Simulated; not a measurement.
# The vacancy V_O (site 1) in ZrO2 (Pca2_1) at charge −1, part 2 of 2

One charge state (−1) of a vacancy in ZrO2 (Pca2_1), run in a cell of 96 host atoms with 1 O taken out.

Plane-wave PAW DFT, PBEsol; relaxation and single points of a defect supercell at fixed charge in a uniform background.

So far: Set-up; Geometry, PBEsol.

### 3. Single point on the relaxed structure

Level of this step: plane-wave PAW DFT, PBEsol; single point of a charged defect supercell on the structure relaxed with PBEsol; PAW set soft_1.

The relaxed structure is kept and the sampling changed to a 2×2×2 shifted mesh. This run also reports how far each state near the gap is spread, and the spin density at the nuclei.

The sampling is now a 2×2×2 shifted mesh.

qm1_M1.point/input.yaml reads:

```yaml
crystal:
  checkpoint: "../qm1_M1.relax.run"
  host: checkpoint
total_charge: -1
basis:
  ecutwfc: 420
  xc_grid: 2
hamiltonian:
  xc: pbesol
  pseudopotentials: { kind: paw, paw: { folder: soft_1 }, xc_functional: pbe }
kpoints:
  mp_grid: { grid: [2, 2, 2], shift: [0.5, 0.5, 0.5] }
magnetization:
  spin_polarized: true
  initial_magnetization: 1
  spin_locking: { lock_magnetization: hard }
scf:
  occupations: { method: fermi_dirac, width: 0.01 }
  max_iter: 80
output:
  forces: true
  eigenvalues: true
  charged_corrections:
    epsilon: [5.41, 5.73, 5.43]
    static_epsilon: [22.67, 29.02, 27.41]
    defect_position: [0.548941, 0.534978, 0.554299]
  eigenstates: { localisation: true }
  populations: true
  efg: {}
  band_densities: [{ bands: [v1, v1] }, { bands: [c1, c1] }]
  write_density: true
  write_potential: true
  volumetric_format: npy
checkpoint:
  read: "../qm1_M1.relax.run"
  write: "../qm1_M1.point.run"
  compress: false
  write_wavefunctions: false
  write_every: 100000
```

Launch:

```sh
$ dft run input.yaml --threads 8 --pin off --max-ram 15073MiB --backend cpu --events-out ev --progress --plain --runs-dir out
```

Numbers of over 12 decimals in the logs are rounded to 6 here.

What it wrote:

```text
[...]
crystal.checkpoint: the structure is that of <dir>, a `relax` run, at its step 9: its result, under pbesol at a charge of -1 e; 95 atoms read, 0 with a starting moment; crystal.structure_sha256 for this input is
Zr: output.efg is read without spin–orbit coupling, which moves field gradients at and beside such atoms by some per cent and up to a factor of two; PAW files take it under magnetization.noncollinear and magnetization.spin_orbit
[...]
Crystal: 95 atoms, lattice volume = 1076.888 Å³
Basis set: ecut = 420 eV, 21045 PW (Γ), exchange–correlation on 144×160×144 points (8 copies of the dense FFT grid, shifted against one another)
Bands: 477, of which v1, the nominal top of the filled ones, is band 382 counted from 1 (381 counted from 0)
Symmetry: 1 space group operations
[...]
k-points: 4 of 8 (time reversal used)
[...]
Stability of the state it starts from, as read at its close in the collinear treatment: not read negative (Ritz values of 1 − χ₀K, real part plus size of imaginary part, from 1.1 to 1.8, by its mixing steps under no symmetry); [...]
Starting moments: Σ|m| = 1 μB on 95 of 95 sites; this step starts from the density that it was given
[...]
iter 1 solved again at ethr=7.40e-8 eV; its pass at ethr=3.10e-3 eV (dr2=5.65e-4 eV) is discarded
[...]
SCF iter   6: F=-167604.823954 eV  HF=-167604.823954 eV  |F-HF|=1.63e-8  |Δ(HF+E_count)|=   3.54e-8  Δρ=9.50e-7 (↑9.50e-7 ↓9.09e-7)  dr2=2.84e-8  dr2_m=7.52e-10  M=1.000 μB ∫|m|=1.069 μB  ethr=1.31e-11  ⟨swp⟩=9.2  Hψ=20509  notcnv=0
SCF 1 converged in 6 iterations: F = -167604.823954 eV  dr2 = 2.84e-8
[...]
SCF converged after 6 iterations
[...]
Magnetization: 1.0000 μB (382.0000 up, 381.0000 down)
Absolute magnetization: 1.0767 μB (∫|ρ↑−ρ↓|, with the PAW one-centre terms)
[...]
Per-site moments (μB) at R_I (Å): [(0.00100597, 0.839268), (0.00233408, 0.842428), (0.000698534, 0.837592), [... 92 left out ...]
Free energy (F): -167604.823954 eV
[...]
Internal energy: -167604.823954 eV  (E = F + TS)
E sigma→0 (E₀):  -167604.823954 eV
Fermi energy:    14.690553 (↑ 14.755999, ↓ 14.261302) eV
[...]
--- Forces (eV/Å), atoms counted from 1 ---
  atom   1  Zr    -0.00233411     0.01158454     0.00068033
  atom   2  Zr    -0.00852202     0.00856072    -0.00122418
  [... 1 atom left out ...]
  atom   4  Zr     0.00425856     0.00256628    -0.00430363
  [... 37 atoms left out ...]
  atom  42  O      0.00759866     0.00222372     0.00441940
  [... 5 atoms left out ...]
  atom  48  O      0.00243713     0.00457008    -0.00139427
  [... 12 atoms left out ...]
  atom  61  O     -0.00875768     0.00124571     0.01403484
  [... 15 atoms left out ...]
  atom  77  Zr    -0.00013833    -0.00400370     0.01059300
  [... 1 atom left out ...]
  atom  79  Zr     0.01765655     0.00240095     0.01756986
  [... 5 atoms left out ...]
  atom  85  O     -0.00792708    -0.00581652     0.00312020
  [... 4 atoms left out ...]
  atom  90  O     -0.00121213     0.00405391     0.00432564
  atom  91  O      0.00704608    -0.01021868     0.00871975
  atom  92  O     -0.00032870     0.00163271    -0.00276385
  [... 3 atoms left out ...]
  max |Σ_I F_I| component: 2.71e-5 eV/Å
--- PAW observables at the nuclei: V_zz in 10²¹ V/m², potentials from the cell's mean, atoms counted from 1 ---
  [... 6 lines on atoms farther from the defect left out ...]
  atom   4  Zr V_zz =   +10.462984   η = 0.3845   by run symmetry: allowed
            electrostatic potential = -5926.634870 V   contact ρ = 507899.551199 e/Å³   contact ρ_s (e/Å³): all electrons +0.265402, valence +0.293476
  [... 74 lines on atoms farther from the defect left out ...]
  atom  42  O  V_zz =    +1.595989   η = 0.7630   by run symmetry: allowed
[...]
atom  48  O  V_zz =    +1.918292   η = 0.2803   by run symmetry: allowed
[...]
atom  61  O  V_zz =    +2.310850   η = 0.9783   by run symmetry: allowed
[...]
atom  77  Zr V_zz =    -6.259345   η = 0.8061   by run symmetry: allowed
[...]
atom  79  Zr V_zz =    +8.416026   η = 0.7841   by run symmetry: allowed
[...]
atom  85  O  V_zz =    -1.795885   η = 0.5330   by run symmetry: allowed
[...]
atom  90  O  V_zz =    -1.960742   η = 0.8690   by run symmetry: allowed
[...]
atom  91  O  V_zz =    +1.757709   η = 0.8617   by run symmetry: allowed
[...]
atom  92  O  V_zz =    +2.161220   η = 0.2989   by run symmetry: allowed
[...]
F Makov-Payne    = n/a  (the rows are of the electrons' constant alone; dft place-levels tells what screens the charge)
[...]
--- Band table (eV; the first three rows and the last of 8) ---
[...]
[... further k-points left out ...]
--- Löwdin populations: 95 sites ---
  site symbol       q [e]    m [muB]
     0     Zr     10.5888     0.0021
     1     Zr     10.5847     0.0074
  [... 1 atom left out ...]
     3     Zr     10.7971     0.0625
  [... 37 atoms left out ...]
    41      O      6.6606    -0.0007
  [... 5 atoms left out ...]
    47      O      6.6664     0.0043
  [... 12 atoms left out ...]
    60      O      6.6422     0.0058
  [... 15 atoms left out ...]
    76     Zr     10.8190     0.1513
  [... 1 atom left out ...]
    78     Zr     10.8329     0.2213
  [... 5 atoms left out ...]
    84      O      6.6431     0.0037
  [... 4 atoms left out ...]
    89      O      6.6564     0.0036
    90      O      6.6572    -0.0003
    91      O      6.6477     0.0046
  [... 3 atoms left out ...]
  spilling = 0.004294 (of n_electrons = 763.000000)
--- Band densities, each state counted as filled ---
  window                                       electrons  max residual (eV)  cut levels
  bands: [v1, v1]                    1.000000 + 1.000000             2.1e-4           0
  bands: [c1, c1]                    1.000000 + 1.000000             1.1e-4           0
```

The job ended after 4.5 min (8 threads of Arm Neoverse V1, shared host; peak memory 9.4 GiB; 35 min of CPU time).

Under PBEsol at a 2×2×2 shifted mesh the largest force component on this structure is 0.02 eV/Å.

From eigenstates.tsv, first k-point; energies on the run's zero. The participation number counts the atoms that a state is spread over, of 95; bands count from 0.

```csv
spin,band,energy (eV),occupation,participation,largest share on,share
down,375,10.740,1.00,23.7,O46,0.10
down,376,10.775,1.00,20.5,O35,0.12
down,377,10.815,1.00,37.1,O69,0.07
down,378,10.884,1.00,23.4,O69,0.11
down,379,10.927,1.00,26.6,O70,0.07
down,380,13.707,1.00,8.9,Zr79,0.21
down,381,14.813,0.00,22.9,Zr79,0.12
down,382,14.980,0.00,54.6,Zr29,0.05
down,383,15.019,0.00,49.3,Zr1,0.05
down,384,15.057,0.00,49.9,Zr79,0.06
down,385,15.084,0.00,46.3,Zr79,0.06
up,376,10.773,1.00,19.9,O35,0.12
up,377,10.813,1.00,37.3,O69,0.07
up,378,10.883,1.00,23.0,O69,0.11
up,379,10.926,1.00,26.1,O70,0.07
up,380,13.538,1.00,9.3,Zr79,0.21
up,381,14.568,1.00,16.7,Zr79,0.16
up,382,14.960,0.00,52.1,Zr79,0.05
up,383,15.006,0.00,51.6,Zr1,0.05
up,384,15.031,0.00,44.2,Zr79,0.08
up,385,15.062,0.00,51.7,Zr79,0.04
up,386,15.131,0.00,51.0,Zr4,0.05
```

Under PBEsol at the first k-point of a 2×2×2 shifted mesh, the highest filled state is spin up, spread over 17 of 95 atoms, and the lowest empty one, 0.24 eV above it, is spin down, spread over 23 of 95 atoms.

Valence electrons by atom (Löwdin), nearest atoms first, with the excess over far atoms of the same element, which can also hold differences between inequivalent host sites (the log counts sites from 0):

```csv
atom,distance from the centre (Å),electrons,excess
Zr79,1.96,10.833,0.242
Zr77,2.12,10.819,0.229
Zr4,2.16,10.797,0.207
O91,2.46,6.657,-0.011
O42,2.63,6.661,-0.007
O90,2.69,6.656,-0.011
O48,2.82,6.666,-0.001
O85,2.85,6.643,-0.025
```

The largest moments in the atoms' spheres: Zr79 0.08, Zr28 0.05, Zr77 0.05, Zr50 0.02, Zr4 0.02, Zr26 0.01 μB.

Isotropic hyperfine couplings from the contact spin densities (Fermi contact term with core polarisation, no dipolar part), the largest:

```csv
atom,isotope,distance from the centre (Å),contact spin density (e/Å³),A (MHz)
Zr79,91Zr,1.96,-0.366,22.7
Zr77,91Zr,2.12,-0.300,18.5
Zr4,91Zr,2.16,0.265,-16.4
Zr28,91Zr,3.36,-0.202,12.5
Zr50,91Zr,3.16,-0.116,7.2
Zr73,91Zr,5.12,0.115,-7.1
O61,17O,2.86,0.0749,-6.7
O12,17O,3.02,0.0726,-6.5
Zr78,91Zr,4.50,0.0851,-5.3
O9,17O,4.26,0.0565,-5.1
```

Spin density in the bc plane at fractional x = 0.549, through the centre, with atoms of O and Zr within 0.45 Å of it.

Ten even steps from '0' (-0.21 × 1e-2 e/Å³) to '9' (8.10 × 1e-2 e/Å³), each cell a mean:
```
00000000000000000000000000000000
00000000000000000000000000000000
00000000000000000111000000000000
00000000000000000000000000000000
00000000000000000000000000000000
00000000000110000122100000000000
00000000002540011233210000000000
00000000003961322234420000000000
00000000001224421123441000000000
00000000024222000001111000000000
00000000000167310000000000000000
00000011000145421100000000000000
00000000000123332221000000000000
00000000000011222321000000000000
00000000000000011100000000000000
00000000000000000000000000000000
00000000000000000000000000000000
00000000000000000000000000000000
00000000000000000000000000000000
00000000000000000000000000000000
00000000000000000000000000000000
00000000000000000000000000000000
00000000000000000000000000000000
00000000000000000000000000000000
```
Columns run along b (11.4 Å), rows up along c (10.1 Å). Atoms in or near the plane, at fractional coordinates: O at (0.23, 0.75), Zr at (0.86, 0.37), Zr at (0.37, 0.12), O at (0.96, 0.06), O at (0.53, 0.05), O at (0.23, 0.00), Zr at (0.87, 0.87), Zr at (0.37, 0.62), O at (0.96, 0.55), O at (0.76, 0.50), O at (0.23, 0.50).

Electrostatic potential energy in the bc plane at fractional x = 0.549, through the centre, with atoms of O and Zr within 0.45 Å of it. With pseudopotentials it is smooth inside the atoms' cores, unlike the true potential.

Ten even steps from '_' (-41 eV) to '@' (17 eV), each cell a mean:
```
@@@@@@@@@@##==--++@@@@@@@@@@@@@@@@%%%%@@@@@@%%++++##%%##**##%%@@
@@@@@@@@@@@@%%%%@@@@@@@@@@@@@@@@@@%%####%%%%@@@@%%%%++::..::++%%
@@@@@@@@@@@@@@@@@@@@@@@@@@@@@@@@@@##**++##%%@@@@@@##--______--##
@@@@@@@@@@@@@@@@@@@@@@@@@@@@@@@@@@##****##%%@@@@@@##==______--##
@@@@@@@@@@@@####%%@@@@@@@@@@@@@@@@%%%%##%%@@@@@@%%%%##==--==##%%
@@@@@@@@@@##--==##@@@@@@@@@@@@@@@@@@@@@@@@@@@@##**%%%%%%##%%%%@@
@@@@@@@@@@%%++++%%%%##**++##%%@@@@@@@@@@@@@@@@%%##%%@@@@@@@@@@@@
@@@@%%%%@@@@@@@@@@##--..__..++%%@@@@@@@@%%%%%%%%@@@@@@@@@@@@@@@@
@@%%%%%%%%@@@@@@@@**..______--##@@@@@@@@%%####%%@@@@@@@@@@@@@@@@
++%%%%%%@@@@@@@@@@**::______==%%@@@@@@@@%%%%##%%@@@@@@@@@@@@**==
--##@@@@@@@@**++##%%++--::==##@@@@@@@@@@@@%%%%####@@@@@@@@%%==::
**@@@@@@@@##--::==%%%%####%%@@@@@@@@@@@@@@@@##--==##@@@@@@%%**==
@@@@@@@@@@%%==--++@@@@@@@@@@@@@@@@@@@@%%@@@@%%==++##%%##**##%%%%
@@@@@@@@@@@@%%%%%%@@@@@@@@@@@@@@@@%%####%%%%@@%%%%%%++::..::**%%
@@@@@@@@@@@@@@@@@@@@@@@@@@@@@@@@%%##**++##%%@@@@@@##::______--##
@@@@@@@@@@@@@@@@@@@@@@@@@@@@@@@@@@##****##%%@@@@@@##--______==%%
@@@@@@@@@@@@####@@@@@@@@@@@@@@@@@@%%%%%%%%@@@@@@%%%%**==--==##@@
@@@@@@@@@@##====##@@@@@@@@@@@@@@@@@@@@@@@@@@@@####%%%%%%##%%@@@@
@@@@@@@@@@%%++++%%%%##****##%%@@@@@@@@@@@@@@%%####@@@@@@@@@@@@@@
@@@@%%%%@@@@@@@@%%##--____::**%%@@@@@@@@%%%%%%%%@@@@@@@@@@@@@@@@
@@%%%%%%@@@@@@@@%%++________==%%@@%%@@@@%%####%%@@@@@@@@@@@@@@@@
++%%%%%%@@@@@@@@%%++..______++##==--++%%%%####%%@@@@@@@@@@@@**==
--##@@@@@@%%**++####==::::==##**::__--##@@%%%%####@@@@@@@@%%==::
**@@@@@@@@**--::==%%%%####%%@@%%==--++%%@@@@%%====**@@@@@@@@**==
```
Columns run along b (11.4 Å; values clipped at the 3rd and 97th percentile), rows up along c (10.1 Å). Atoms in or near the plane, at fractional coordinates: O at (0.23, 0.75), Zr at (0.86, 0.37), Zr at (0.37, 0.12), O at (0.96, 0.06), O at (0.53, 0.05), O at (0.23, 0.00), Zr at (0.87, 0.87), Zr at (0.37, 0.62), O at (0.96, 0.55), O at (0.76, 0.50), O at (0.23, 0.50).

Valence density in the bc plane at fractional x = 0.549, through the centre, with atoms of O and Zr within 0.45 Å of it. It is the smooth field of the valence electrons, not physical close to the nuclei.

Values in e/Å³, 13 rows by 16 columns, each cell a mean:
```
0.2 0.1 0.5 2.2 0.8 0.1 0.1 0.1 0.5 0.4 0.2 0.9 1.2 0.9 1.2 0.5
0.1 0.1 0.1 0.3 0.1 0.1 0.2 0.2 0.2 0.7 0.3 0.2 0.3 2.4 3.7 0.9
0.1 0.1 0.5 1.5 0.5 0.1 0.4 0.3 0.2 0.4 0.3 0.5 0.8 0.9 1.3 0.4
0.1 0.1 0.6 2.1 0.7 0.6 0.8 0.2 0.1 0.1 0.2 0.8 0.9 0.2 0.1 0.1
0.4 0.2 0.2 0.3 0.4 3.1 3.6 0.8 0.1 0.1 0.3 0.3 0.2 0.1 0.1 0.5
1.9 0.2 0.3 1.3 0.8 1.9 2.4 0.5 0.2 0.2 0.2 0.8 0.7 0.1 0.4 3.2
0.7 0.1 0.7 3.9 1.5 0.2 0.2 0.1 0.2 0.2 0.3 1.8 1.9 0.4 0.5 1.2
0.1 0.1 0.2 0.6 0.3 0.1 0.1 0.1 0.2 0.5 0.3 0.4 0.5 2.0 2.8 0.6
0.1 0.1 0.2 0.5 0.2 0.1 0.2 0.2 0.2 0.7 0.3 0.2 0.4 2.0 2.9 0.6
0.1 0.1 0.7 2.3 0.7 0.2 0.3 0.2 0.1 0.2 0.2 0.9 0.9 0.3 0.3 0.1
0.1 0.1 0.3 0.8 0.5 2.0 2.1 0.3 0.1 0.1 0.2 0.5 0.4 0.1 0.1 0.1
1.2 0.2 0.2 0.3 0.6 3.4 3.5 1.0 2.4 1.1 0.3 0.4 0.2 0.1 0.3 1.7
1.7 0.2 0.7 3.4 1.3 0.8 0.7 0.9 4.9 2.0 0.3 1.3 1.6 0.3 0.4 2.8
```
Columns run along b (11.4 Å), rows up along c (10.1 Å). Atoms in or near the plane, at fractional coordinates: O at (0.23, 0.75), Zr at (0.86, 0.37), Zr at (0.37, 0.12), O at (0.96, 0.06), O at (0.53, 0.05), O at (0.23, 0.00), Zr at (0.87, 0.87), Zr at (0.37, 0.62), O at (0.96, 0.55), O at (0.76, 0.50), O at (0.23, 0.50).

From the caveats of place-levels on the PBEsol run of this state at a 2×2×2 shifted mesh, each cut to its opening words:

- charge −1 (1 μB): it parts from the run at its places by a charge that spreads by about 2.1 Å along one vector (1.8 Å or more is wide), by its potential at epsilon [5.41, 5.73, [...]
- charge −1 (1 μB): its displacements don't fall off away from the defect: farther atoms stand 0.016 Å off the host's places

### 4. What came out

```yaml
charge: −1
total_moment: 1.00 μB, locked in the input
energy_gained_in_the_first_finished_relaxation_of_this_state_as_set_up: 2.02 eV, from the randomly displaced start
largest_displacement_from_the_ideal_sites: 0.10 Å
atoms_nearest_to_the_centre: Zr 1.96, Zr 2.12, Zr 2.16, O 2.46, O 2.63, O 2.69 Å
correction_by_place_levels_image_charge_and_alignment_pbesol: 0.12 eV
highest_filled_state_at_the_first_k_point: spin up, spread over 17 of 95 atoms
lowest_empty_state_at_the_first_k_point: 0.24 eV above it, spin down, spread over 23 of 95 atoms
largest_contact_hyperfine_coupling: 23 MHz (91Zr, Zr79)
```

At charge −1 the cell relaxes by 2.02 eV from its start (a figure that depends in part on that start) in its first finished relaxation; after the last one (PBEsol) atoms stand up to 0.10 Å from the ideal sites; at the first k-point the highest filled state is spread over 17 of 95 atoms and the lowest empty one lies 0.24 eV above it. place-levels (PBEsol) holds charge −1 at 1 μB, and puts (0/−1) at 3.75 eV above the valence top, with a gap of 3.86 eV. The energy fell by 2.025 eV from the randomly displaced start; against the sites as typed, O40 ends farthest off, by 0.10 Å, once the mean shift is taken out. Against a neutral run at the same places, place-levels reads the difference in charge as wide (2.10 Å where it is widest against the cell, wide from 1.76 Å); the carrier so read can be that of either run. What this leaves open: PBEsol makes the gap too small and tends to spread out bound carriers.

[Logs are printed without paths, hosts, clocks, repeated set-up lines and the standing remarks that a program may print on its own settings, such as how far it seeks lower states.]

[Hosts, paths, dates, database ids (printed as entryN), source tags and the programs' standing remarks are cut or masked in the printed files.]

[A defect's name tells the site on which it was built; relaxed atoms can leave that site.]

[For some hosts the program warned that the k-mesh of the response run may be too coarse for force constants and the static dielectric constant; such warnings are not shown here.]
